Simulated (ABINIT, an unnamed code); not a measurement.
Planning a run of ABINIT 10.8.3.22 (patched build) on KMgH3 (Pm-3m). The input:

```
acell 3*1.0 Angstrom
rprim 
  4.025000000000 0.000000000000 0.000000000000
  0.000000000000 4.025000000000 0.000000000000
  0.000000000000 0.000000000000 4.025000000000
ntypat 3
znucl 19 12 1
natom 5
typat 1 2 3 3 3
xred 
  0.000000000000 0.000000000000 0.000000000000
  0.500000000000 0.500000000000 0.500000000000
  0.000000000000 0.500000000000 0.500000000000
  0.500000000000 0.000000000000 0.500000000000
  0.500000000000 0.500000000000 0.000000000000
pp_dirpath "pseudos"
pseudos "K.upf, Mg.upf, H.upf"
ecut 38
ngkpt 4 4 4
nshiftk 1
shiftk 0.11 0.21 0.31
kptopt 3
chksymbreak 0
istwfk *1
occopt 1
irdwfk 1
optdriver 99
bs_calctype 1
mbpt_sciss 2.069 eV
bs_loband 9
nband 15
bs_exchange_term 1
bs_coulomb_term 21
bs_coupling 0
bs_algorithm 2
bs_freq_mesh 0 12 0.1 eV
zcut 0.15 eV
ecuteps 3
ecutwfn 19
inclvkb 2
mdf_epsinf 3.79
irdden 1
bs_haydock_niter 300
bs_haydock_tol -0.02 0
indata_prefix "in"
outdata_prefix "out"
tmpdata_prefix "tmp"
```

```sh
abinit run.abi > log
```

**Question.** How long will it take on 1 MPI rank of Arm Neoverse V2, shared host, and how much memory?

It took 55 s; on shared hardware allow 27 s to 1.8 min. Peak host memory was 0.37 GiB.

The kernel grows as the square of the matrix size, and full diagonalisation as its cube.

[Paths, hosts, dates, memory and timing lines, banners, echoed tables and standing remarks are left out of the program output.]

[Logs are printed without paths, hosts, clocks, repeated set-up lines and the standing remarks that a program may print on its own settings, such as how far it seeks lower states.]

[Runs of the session that timed out or met a known fault of the program may be left out.]

[Hosts, paths, dates, database ids (printed as entryN), source tags and the programs' standing remarks are cut or masked in the printed files.]

[G0W0 gaps are taken among the corrected bands and points alone; a level outside them can change the order at an edge.]

[Where the unnamed code stands beside ABINIT at settings called matched, ABINIT's density can come from a denser mesh and the files from another edition; pairs whose starting gaps differed by over 0.03 eV were left out, so agreement reads better than it is.]
